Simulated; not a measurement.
## SrFe2As2: parallel and opposed starts

A self-consistent run ends on one state, which hangs on the start. Several orders of SrFe2As2 are therefore started and their energies compared.

Calculated with an electronic-structure code; PBE; plane-wave spin-polarised DFT, collinear, PAW, self-consistent single point; PAW set soft_1.

### 1. The starting structure

The structure is tetragonal, space group I4/mmm (No. 139). Conventional cell: a = 3.924 Å, b = 3.924 Å, c = 12.364 Å, α = 90.00°, β = 90.00°, γ = 90.00°. Nearest to Sr lie 8 As at 3.27 Å and 8 Fe at 3.66 Å. Fe has 4 As at 2.39 Å and 4 Fe at 2.77 Å and 4 Sr at 3.66 Å nearest. As has 4 Fe at 2.39 Å and 4 Sr at 3.27 Å nearest. Farther neighbours are not listed.

### 2. Run 1 (ferro ++)

A self-consistent run from these starting moments shows which magnetic state they lead to.

All moments start parallel, the simplest order.

The input, input.yaml:

```yaml
crystal:
  lattice:
    - [-1.96215, 1.96215, 6.1822]
    - [1.96215, -1.96215, 6.1822]
    - [1.96215, 1.96215, -6.1822]
  atoms:
    - { symbol: Sr, position: [0.0, 0.0, 0.0] }
    - { symbol: Fe, position: [0.25, 0.75, 0.5], spin: 2.8 }
    - { symbol: Fe, position: [0.75, 0.25, 0.5], spin: 2.8 }
    - { symbol: As, position: [0.36, 0.36, 0.0] }
    - { symbol: As, position: [0.64, 0.64, 0.0] }
magnetization:
  spin_polarized: true
kpoints:
  mp_grid: { grid: [12, 12, 12] }
hamiltonian:
  xc: pbe
  pseudopotentials: { kind: paw, paw: { folder: soft_1 } }
scf:
  occupations: { method: fermi_dirac, width: 0.05 }
  lower_state_search: "off"
checkpoint:
  write: ground.run
  compress: false
  write_wavefunctions: false
  write_every: 100000
output:
  write_density: true
  write_potential: true
  elf: true
  volumetric_format: npy
```

The run is started by

```sh
$ dft run input.yaml --threads 4 --pin off --max-ram 8192MiB --backend cpu --events-out ev --progress --plain --runs-dir out
```

Numbers of over 12 decimals in the logs are rounded to 6 here.

The log of the run:

```text
basis.fft_grid_basis auto: the FFT boxes are laid along the combinations [[1, -1, 0], [0, 1, 0], [1, 0, 1]] of the cell's own vectors, 5.550, 6.776 and 3.924 Å long. The dense box has 40×48×27 points. Along the cell's own vectors, as sized, it would have 48×48×48, 2.13 times as many. Of the 16 symmetry operations that the crystal satisfies within crystal.symmetry.tolerance (time reversal apart; of a slab, those that  [...]
Engine: dft, aarch64-unknown-linux-gnu
Pseudopotentials: kind: paw
Pseudopotential: Sr, paw, valence charge 10, recommended cutoff 420 eV (normal), soft_1/Sr.paw
Pseudopotential: Fe, paw, valence charge 16, recommended cutoff 420 eV (normal), soft_1/Fe.paw
Pseudopotential: As, paw, valence charge 15, recommended cutoff 420 eV (normal), soft_1/As.paw
Functional definition: PBE
  parameter kappa = 0.804
  parameter beta = 0.066725
  exchange = pbe_x(kappa = kappa, mu = beta*pi^2/3)
  correlation = pbe_c(beta = beta)
Crystal: 5 atoms, lattice volume = 95.207 Å³
Basis set: ecut = 420 eV, 1897 PW (Γ), FFT grids on a1−a2, a2, a1+a3
Bands: 47, of which v1, the nominal top of the filled ones, is band 36 counted from 1 (35 counted from 0)
Symmetry: 16 space group operations
Space group: I4/mmm (ITA 139), of the structure as read, at distance tolerance 4.6e-5 Å
Magnetic group: BNS 139.531 (UNI 1191), of the structure as read, at distance tolerance 4.6e-5 Å
k-points: 163 of 1728
Non-local potential: Sr, projectors of the file, l = 0: 3, l = 1: 2, l = 2: 2
Non-local potential: Fe, projectors of the file, l = 0: 3, l = 1: 2, l = 2: 3, l = 3: 1
Non-local potential: As, projectors of the file, l = 0: 2, l = 1: 2, l = 2: 3, l = 3: 1
PAW form: soft (Blöchl's): semilocal exchange-correlation on the pseudo side does not see the compensation charge
PAW one-centre angular grid: Sr, 110 points (default); XC on 64 Gauss nodes
PAW one-centre angular grid: Fe, 590 points (default); XC on 64 Gauss nodes
PAW one-centre angular grid: As, 590 points (default); XC on 64 Gauss nodes
Initial density: superposition of atomic densities (chi_scale 0.1, normalization cell, long waves kept (reshape's long-wave potential 0.03 eV rms))
Starting moments: Σ|m| = 5.6 μB on 2 of 5 sites
Initial wavefunctions: pseudopotential atomic-orbital guess
Functional: x = pbe(κ = 0.804, μ = 0.219515), c = pbe(β = 0.066725)
SCF iter   1: F=—  HF=-22221.127393 eV  |F-HF|=—  |Δ(HF+E_count)|=         —  Δρ=8.93e-2 (↑2.63e-2 ↓8.93e-2)  dr2=1.21e1  dr2_m=1.93e0  M=3.423 μB ∫|m|=3.859 μB  β_m=0.30  ethr=3.10e-3  ⟨swp⟩=8.0  Hψ=68466  notcnv=0  defer=32
preconditioner: auto → Kerker (q_TF=auto, 2.604 Å⁻¹)  [metal: Δε(μ)=0.001 eV  Ē_g=9.717 eV  σ=0.050 eV  W_gap=0.01  n_scr=32 (ndim 8)  ℏωp=22.2 eV  f_vac=0.000  D(μ)=6.57/eV (n_scr^D=62)]
spin=Collinear: Kerker preconditioning applied to the charge; magnetization (m = ρ↑ − ρ↓) channel mixes plain (no charge-response kernel on spin).
SCF iter   2: F=—  HF=-22220.405007 eV  |F-HF|=—  |Δ(HF+E_count)|=   7.22e-1  Δρ=4.20e-2 (↑4.20e-2 ↓2.25e-2)  dr2=3.12e0  dr2_m=1.79e-1  M=4.425 μB ∫|m|=4.731 μB  β_m=0.30  ethr=3.10e-3  ⟨swp⟩=3.1  Hψ=32572  notcnv=0  defer=699
SCF iter   3: F=—  HF=-22220.108207 eV  |F-HF|=—  |Δ(HF+E_count)|=   2.97e-1  Δρ=2.25e-2 (↑2.07e-2 ↓2.25e-2)  dr2=9.92e-1  dr2_m=2.50e-1  M=4.019 μB ∫|m|=4.395 μB  β_m=0.30  ethr=3.10e-3  ⟨swp⟩=2.7  Hψ=23807  notcnv=0  defer=709
SCF iter   4: F=—  HF=-22219.828688 eV  |F-HF|=—  |Δ(HF+E_count)|=   2.80e-1  Δρ=9.02e-3 (↑8.65e-3 ↓9.02e-3)  dr2=3.07e-2  dr2_m=6.09e-2  M=4.185 μB ∫|m|=4.531 μB  β_m=1.00  ethr=1.38e-3  ⟨swp⟩=3.4  Hψ=25998  notcnv=0  defer=710
SCF iter   5: F=—  HF=-22219.872787 eV  |F-HF|=—  |Δ(HF+E_count)|=   4.41e-2  Δρ=3.20e-3 (↑3.20e-3 ↓3.11e-3)  dr2=4.11e-2  dr2_m=1.04e-3  M=4.160 μB ∫|m|=4.565 μB  β_m=1.00  ethr=4.26e-5  ⟨swp⟩=2.1  Hψ=31293  notcnv=0  defer=755
SCF iter   6: F=—  HF=-22219.879115 eV  |F-HF|=—  |Δ(HF+E_count)|=   6.33e-3  Δρ=3.01e-3 (↑1.76e-3 ↓3.01e-3)  dr2=4.42e-3  dr2_m=4.52e-3  M=4.065 μB ∫|m|=4.494 μB  β_m=0.30  ethr=4.26e-5  ⟨swp⟩=2.0  Hψ=26700  notcnv=0  defer=755
SCF iter   7: F=—  HF=-22219.878640 eV  |F-HF|=—  |Δ(HF+E_count)|=   4.75e-4  Δρ=3.94e-3 (↑1.93e-3 ↓3.94e-3)  dr2=8.78e-3  dr2_m=7.08e-3  M=4.019 μB ∫|m|=4.452 μB  β_m=0.30  ethr=6.14e-6  ⟨swp⟩=2.0  Hψ=21453  notcnv=0  defer=752
SCF iter   8: F=—  HF=-22219.881002 eV  |F-HF|=—  |Δ(HF+E_count)|=   2.36e-3  Δρ=2.99e-3 (↑2.58e-3 ↓2.99e-3)  dr2=1.58e-3  dr2_m=6.68e-3  M=3.997 μB ∫|m|=4.429 μB  β_m=0.30  ethr=6.14e-6  ⟨swp⟩=2.0  Hψ=26326  notcnv=0  defer=752
SCF iter   9: F=—  HF=-22219.882008 eV  |F-HF|=—  |Δ(HF+E_count)|=   1.01e-3  Δρ=3.33e-3 (↑2.47e-3 ↓3.33e-3)  dr2=2.20e-3  dr2_m=7.26e-3  M=3.963 μB ∫|m|=4.397 μB  β_m=0.30  ethr=2.19e-6  ⟨swp⟩=2.2  Hψ=24739  notcnv=0  defer=752
SCF iter  10: F=—  HF=-22219.883248 eV  |F-HF|=—  |Δ(HF+E_count)|=   1.24e-3  Δρ=3.15e-3 (↑2.55e-3 ↓3.15e-3)  dr2=1.45e-3  dr2_m=7.01e-3  M=3.935 μB ∫|m|=4.371 μB  β_m=0.30  ethr=2.19e-6  ⟨swp⟩=1.5  Hψ=15060  notcnv=0  defer=752
[...]
spin-set hold was let go at iteration 30 (at or past its limit, not by a criterion on the site moments or on the charge that they waited for): the magnetisation degrees of freedom join the quasi-Newton model from the next iteration; the mixer history was flushed
[...]
SCF iter  62: F=—  HF=-22219.895678 eV  |F-HF|=—  |Δ(HF+E_count)|=   1.97e-3  Δρ=2.64e-3 (↑2.64e-3 ↓2.13e-3)  dr2=4.57e-4  dr2_m=4.67e-3  M=3.321 μB ∫|m|=3.782 μB  ethr=6.85e-8  ⟨swp⟩=8.5  Hψ=70885  notcnv=0
Mixer restart at iter 62: flushing history
iteration 62: the SCF's residuals had fallen too slowly under its mixing. It goes on by minimising its free energy, and can end on another state than longer mixing would; under `scf.algorithm: density_mixing` no SCF does so, but by `scf.convergence.dm_fallback`
SCF iter  63: F=—  HF=-22219.993959 eV  |F-HF|=—  |Δ(HF+E_count)|=   9.83e-2  Δρ=4.32e-3 (↑3.01e-3 ↓4.32e-3)  dr2=5.79e-3  dr2_m=1.14e-2  M=1.582 μB ∫|m|=1.961 μB  ethr=6.85e-8  ⟨swp⟩=7.6  Hψ=122201  notcnv=0
SCF iter  64: F=—  HF=-22219.998592 eV  |F-HF|=—  |Δ(HF+E_count)|=   4.63e-3  Δρ=2.73e-3 (↑1.76e-3 ↓2.73e-3)  dr2=1.38e-3  dr2_m=4.35e-3  M=1.459 μB ∫|m|=1.793 μB  ethr=6.85e-8  ⟨swp⟩=5.7  Hψ=87224  notcnv=0
SCF iter  65: F=—  HF=-22220.001732 eV  |F-HF|=—  |Δ(HF+E_count)|=   3.14e-3  Δρ=4.53e-4 (↑1.00e-4 ↓4.53e-4)  dr2=2.38e-4  dr2_m=5.30e-5  M=1.244 μB ∫|m|=1.522 μB  ethr=6.85e-8  ⟨swp⟩=5.4  Hψ=65778  notcnv=0
SCF iter  66: F=—  HF=-22220.001775 eV  |F-HF|=—  |Δ(HF+E_count)|=   4.30e-5  Δρ=1.22e-4 (↑1.22e-4 ↓8.15e-5)  dr2=3.92e-6  dr2_m=8.64e-6  M=1.228 μB ∫|m|=1.499 μB  ethr=6.85e-8  ⟨swp⟩=3.8  Hψ=57232  notcnv=0
SCF iter  67: F=—  HF=-22220.001779 eV  |F-HF|=—  |Δ(HF+E_count)|=   3.99e-6  Δρ=2.87e-5 (↑1.19e-5 ↓2.87e-5)  dr2=7.16e-7  dr2_m=2.58e-7  M=1.221 μB ∫|m|=1.491 μB  ethr=5.44e-9  ⟨swp⟩=3.1  Hψ=50981  notcnv=0
SCF iter  68: F=—  HF=-22220.001779 eV  |F-HF|=—  |Δ(HF+E_count)|=   2.47e-7  Δρ=4.56e-6 (↑4.56e-6 ↓1.76e-6)  dr2=1.16e-8  dr2_m=6.14e-9  M=1.219 μB ∫|m|=1.487 μB  ethr=1.39e-10  ⟨swp⟩=2.1  Hψ=47196  notcnv=0
SCF iter  69: F=-22220.001779 eV  HF=-22220.001779 eV  |F-HF|=5.28e-10  |Δ(HF+E_count)|=  5.68e-10  Δρ=6.36e-7 (↑2.57e-7 ↓6.36e-7)  dr2=4.11e-10  dr2_m=5.85e-11  M=1.219 μB ∫|m|=1.487 μB  ethr=1.61e-11  ⟨swp⟩=1.4  Hψ=41407  notcnv=0
SCF iter  70: F=-22220.001779 eV  HF=-22220.001779 eV  |F-HF|=5.20e-10  |Δ(HF+E_count)|=  3.64e-12  Δρ=6.35e-7 (↑2.59e-7 ↓6.35e-7)  dr2=4.09e-10  dr2_m=5.90e-11  M=1.219 μB ∫|m|=1.487 μB  ethr=1.00e-12  ⟨swp⟩=1.7  Hψ=46846  notcnv=0
the search or the solves at the SCF's close seem to have found levels that the self-consistency loop had missed (the run counts 2). By its estimate they hold under 1e-12 electrons; where the run keeps them, the occupations were computed again with them
SCF 1 converged in 70 iterations: F = -22220.001779 eV  dr2 = 4.09e-10
  greatest PAW one-centre occupation: 1.000 electrons in one spin orbital (limit 2), on the Fe atom at site 2 (counted from 0), in its partial waves of l = 1
SCF converged after 70 iterations
Magnetization: 1.2185 μB (36.6093 up, 35.3907 down)
Absolute magnetization: 1.4856 μB (∫|ρ↑−ρ↓|, with the PAW one-centre terms)
Spin contamination: 0.0358 ħ² per cell (⟨S²⟩ above its minimum at these occupations)
Per-site moments (μB) at R_I (Å): [(0.00439001, 1.349101), (0.634757, 0.984818), (0.634757, 0.984818), (-0.035057, 0.984818), (-0.035057, 0.984818)]
Free energy (F): -22220.001779 eV
Harris-Foulkes:  -22220.001779 eV  (|F-HF|=5.20e-10)
Internal energy: -22219.960419 eV  (E = F + TS)
E sigma→0 (E₀):  -22219.981099 eV
Entropy (-TS):   -0.041360 eV (-8.272 meV/atom)
Fermi energy:    12.177068 eV
--- Per-component energies (eV) ---
  E_band       = -1089.676373
  E_kinetic    = 1093.746730
  E_local      = -11679.932352  (includes V_loc(G=0)·N_el)
  E_nonlocal   = 28.271406
  E_hartree    = 5489.575994
  E_xc         = -538.400425
  E_vxc        = -588.892992  (∫ρ·V_xc dr)
  E_paw        = -9483.178128  (= ΣΔE_a)
  E_vpaw       = -922.017343  (= ΣTr[D̂ρ^β])
  E_aug_tail   = -0.002167  (compensation charges beyond the density's cutoff)
  E_ewald      = -7130.041476
  E_smearing   = -0.041360  (= −TS)
  E_closure    = -0.000000  (closes the sum)
  Σ components = -22220.001779   (vs F -22220.001779, Δ=0.00e0)
--- Band table (eV; the first three rows and the last of 326) ---
  k-point 0 ↑: bands = [... 32 lower, 11.2407, 11.7552, 11.8363, 11.8363, 12.5708, 12.9283, 14.2165, 14.2165, ... 7 higher]
  k-point 1 ↑: bands = [... 32 lower, 11.2183, 11.6826, 11.6852, 11.7480, 12.6365, 12.7387, 13.5125, 14.5755, ... 7 higher]
  k-point 2 ↑: bands = [... 32 lower, 11.1819, 11.3475, 11.5051, 11.5180, 12.4417, 12.7319, 12.9292, 14.3877, ... 7 higher]
  k-point 162 ↓: bands = [... 32 lower, 11.4851, 12.4154, 12.5148, 12.6112, 12.6112, 12.9864, 13.7275, 14.6077, ... 7 higher]
```

The job ended after 6 min (4 threads of Arm Neoverse V2, shared host; peak memory 3.3 GiB; 23 min of CPU time).

The column dr2 measures how far the density is from self-consistency, as an energy; F and HF (Harris–Foulkes) agree once it is small.

Site moment by atom:

```csv
atom,site moment (μB)
Sr1,0.004
Fe2,0.635
Fe3,0.635
As4,-0.035
As5,-0.035
```

The run ends ferromagnetic, with moments up to 0.635 μB.

Spin density in the ac plane of the conventional cell at fractional y = 0.000, with atoms of Sr and Fe and As within 0.2 Å of it.

Ten even steps from '_' (-0.10 × 1e-1 e/Å³) to '@' (9.85 × 1e-1 e/Å³), each cell a mean:
```
____________________________
____________________________
____________________________
____________________________
____________......__________
__________--%%@@**::________
__________::++**==..________
____________________________
____________________________
____________________________
____________________________
____________________________
____________________________
____________________________
____________________________
____________________________
____________......__________
__________--%%@@**::________
__________::++**==..________
____________________________
____________________________
____________________________
____________________________
____________________________
```
Columns run along a (3.9 Å), rows up along c (12.4 Å), edges of the conventional cell, whose origin can differ from the input's. Atoms in or near the plane, at fractional coordinates: Sr at (0.00, 0.00), Fe at (0.50, 0.25), Fe at (0.50, 0.75), As at (0.00, 0.36), As at (0.00, 0.64).

Valence density in the ac plane of the conventional cell at fractional y = 0.000, with atoms of Sr and Fe and As within 0.2 Å of it. It is the smooth field of the valence electrons, not physical close to the nuclei.

Values in e/Å³, 24 rows by 14 columns, each cell a mean:
```
 2  2  2  1  0  0  0  0  0  0  0  1  2  2
 1  1  1  0  0  0  0  0  0  0  0  0  1  1
 0  0  0  0  0  0  0  0  0  0  0  0  0  0
 0  0  0  0  0  0  0  0  0  0  0  0  0  0
 0  0  0  0  0  1  3  4  2  1  0  0  0  0
 0  0  0  0  1  7 18 23 13  4  1  0  0  0
 0  0  0  0  1  5 13 16  9  3  1  0  0  0
 8  4  1  1  0  1  1  1  1  1  0  1  2  6
34 15  3  1  0  0  0  0  0  0  0  1  6 24
 7  3  1  0  0  0  0  0  0  0  0  1  2  5
 0  0  0  0  0  0  0  0  0  0  0  0  0  0
 0  0  0  0  0  0  0  0  0  0  0  0  0  0
 0  0  0  0  0  0  0  0  0  0  0  0  0  0
 1  1  0  0  0  0  0  0  0  0  0  0  0  1
16  7  2  1  0  0  0  0  0  0  0  1  3 11
30 13  2  1  0  0  0  0  0  0  0  1  5 21
 3  1  1  1  1  1  3  4  2  1  1  1  1  2
 0  0  0  0  1  7 18 23 13  4  1  0  0  0
 0  0  0  0  1  5 13 16  9  2  0  0  0  0
 0  0  0  0  0  0  1  1  1  0  0  0  0  0
 0  0  0  0  0  0  0  0  0  0  0  0  0  0
 0  0  0  0  0  0  0  0  0  0  0  0  0  0
 2  1  1  0  0  0  0  0  0  0  0  1  1  2
 2  2  2  1  0  0  0  0  0  0  0  1  2  2
```
Columns run along a (3.9 Å), rows up along c (12.4 Å), edges of the conventional cell, whose origin can differ from the input's. Atoms in or near the plane, at fractional coordinates: Sr at (0.00, 0.00), Fe at (0.50, 0.25), Fe at (0.50, 0.75), As at (0.00, 0.36), As at (0.00, 0.64).

ELF in the ac plane of the conventional cell at fractional y = 0.000, with atoms of Sr and Fe and As within 0.2 Å of it. It is the smooth field of the valence electrons, not physical close to the nuclei.

Ten even steps from '_' (0.04) to '@' (0.82), each cell a mean:
```
++%%@@%%::__________++@@@@**
%%%%**::____....____..==##%%
....____....::::::..______..
____......::::::::........__
..........::------..........
----::..::++%%@@##--..::----
++++++--::==**##++--::==++++
--==****==::::::::--++**++--
__::++##**==::::--++####==..
==**##%%##++::::--**##%%##++
%%%%####++::..__..--**##%%%%
====--::..__________::----==
++++++==::..______..--==++++
##%%%%##**--....::==##%%%%%%
::==**%%##++--::--**####++--
__::++##**==::::--++####==..
==++**++--::------::==****++
++++==::::++%%@@##--::--==++
::::::..::==**##++--....::::
............::::::..........
______....::::::::::....____
==--..____..::::....__..::--
@@@@%%==..__________::**@@@@
::**@@@@--________..**@@@@++
```
Columns run along a (3.9 Å), rows up along c (12.4 Å), edges of the conventional cell, whose origin can differ from the input's. Atoms in or near the plane, at fractional coordinates: Sr at (0.00, 0.00), Fe at (0.50, 0.25), Fe at (0.50, 0.75), As at (0.00, 0.36), As at (0.00, 0.64).

### 3. Run 2 (antiferro +−)

Opposed moments come next; the k mesh has the same density, so that energies compare.

input.yaml, the sections that differ from step 2:

```yaml
crystal:
  lattice:
    - [-1.96215, 1.96215, 6.1822]
    - [1.96215, -1.96215, 6.1822]
    - [1.96215, 1.96215, -6.1822]
  atoms:
    - { symbol: Sr, position: [0.0, 0.0, 0.0] }
    - { symbol: Fe, position: [0.25, 0.75, 0.5], spin: 2.8 }
    - { symbol: Fe, position: [0.75, 0.25, 0.5], spin: -2.8 }
    - { symbol: As, position: [0.36, 0.36, 0.0] }
    - { symbol: As, position: [0.64, 0.64, 0.0] }
# magnetization, kpoints, hamiltonian, scf, checkpoint: as in step 2
# output: removed
```

The log of the run:

```text
[...]
Crystal: 5 atoms, lattice volume = 95.207 Å³
Basis set: ecut = 420 eV, 1897 PW (Γ), FFT grids on a1+a3, a2+a3, a3
Bands: 47, of which v1, the nominal top of the filled ones, is band 36 counted from 1 (35 counted from 0)
Symmetry: 8 space group operations
[...]
k-points: 163 of 1728 (time reversal used)
[...]
Starting moments: Σ|m| = 5.6 μB on 2 of 5 sites
Starting magnetic order: antiferromagnet; an inversion exchanges its spin sublattices: spin-degenerate at every k-point
[...]
SCF iter   1: F=—  HF=-22221.449856 eV  |F-HF|=—  |Δ(HF+E_count)|=         —  Δρ=7.07e-2 (↑7.07e-2 ↓7.07e-2)  dr2=1.35e1  dr2_m=2.30e0  M=0.000 μB ∫|m|=3.735 μB  β_m=0.30  ethr=3.10e-3  ⟨swp⟩=7.7  Hψ=68941  notcnv=0  defer=54
[...]
SCF iter   6: F=—  HF=-22220.107909 eV  |F-HF|=—  |Δ(HF+E_count)|=   4.81e-3  Δρ=4.29e-3 (↑4.29e-3 ↓3.20e-3)  dr2=3.38e-2  dr2_m=4.77e-3  M=0.020 μB ∫|m|=4.345 μB  β_m=0.30  ethr=5.68e-5  ⟨swp⟩=2.0  Hψ=19120  notcnv=0  defer=648
[...]
spin-set hold released at iteration 6 (site moments contracting): the magnetisation degrees of freedom join the quasi-Newton model from the next iteration; the mixer history was flushed
SCF iter   7: F=—  HF=-22220.112539 eV  |F-HF|=—  |Δ(HF+E_count)|=   4.63e-3  Δρ=9.37e-3 (↑3.80e-3 ↓9.37e-3)  dr2=1.51e-1  dr2_m=1.57e-2  M=-0.120 μB ∫|m|=4.288 μB  β_m=0.32  ethr=4.69e-5  ⟨swp⟩=2.0  Hψ=19320  notcnv=0  defer=648  recentre
[...]
SCF iter  20: F=-22220.119751 eV  HF=-22220.119751 eV  |F-HF|=6.29e-8  |Δ(HF+E_count)|=  6.04e-10  Δρ=4.66e-6 (↑4.66e-6 ↓2.70e-6)  dr2=7.49e-8  dr2_m=1.14e-9  M=-0.000 μB ∫|m|=3.945 μB  ethr=1.39e-10  ⟨swp⟩=1.2  Hψ=31470  notcnv=0
SCF 1 converged in 20 iterations: F = -22220.119751 eV  dr2 = 7.49e-8
[...]
SCF converged after 20 iterations
Magnetization: -0.0000 μB (36.0000 up, 36.0000 down)
Absolute magnetization: 3.9468 μB (∫|ρ↑−ρ↓|, with the PAW one-centre terms)
[...]
Per-site moments (μB) at R_I (Å): [(5.661278244474348e-7, 1.349101), (1.743876, 0.984818), (-1.743919, 0.984818), (3.112188838258647e-7, 0.984818), (3.112188836670461e-7, 0.984818)]
Free energy (F): -22220.119751 eV
[...]
Internal energy: -22220.080669 eV  (E = F + TS)
E sigma→0 (E₀):  -22220.100210 eV
Entropy (-TS):   -0.039081 eV (-7.816 meV/atom)
Fermi energy:    12.273973 eV
[...]
```

It took 62 s on 4 threads; peak memory 1.1 GiB.

Site moment by atom:

```csv
atom,site moment (μB)
Sr1,0.00
Fe2,1.74
Fe3,-1.74
As4,0.00
As5,0.00
```

The run ends antiferromagnetic, with moments up to 1.74 μB, 23.6 meV an atom below the first run in free energy.

(Continued in part 2 of 2.)

[Logs and program files are shortened in this print: banners, set-up blocks, solver, clock and traceback lines can be left out without a mark of their own.]

[Logs are printed without paths, hosts, clocks, repeated set-up lines and the standing remarks that a program may print on its own settings, such as how far it seeks lower states.]

[Hosts, paths, dates, database ids (printed as entryN), source tags and the programs' standing remarks are cut or masked in the printed files.]

[Where a cell is said to come from a database of computed structures, the database is the Materials Project.]
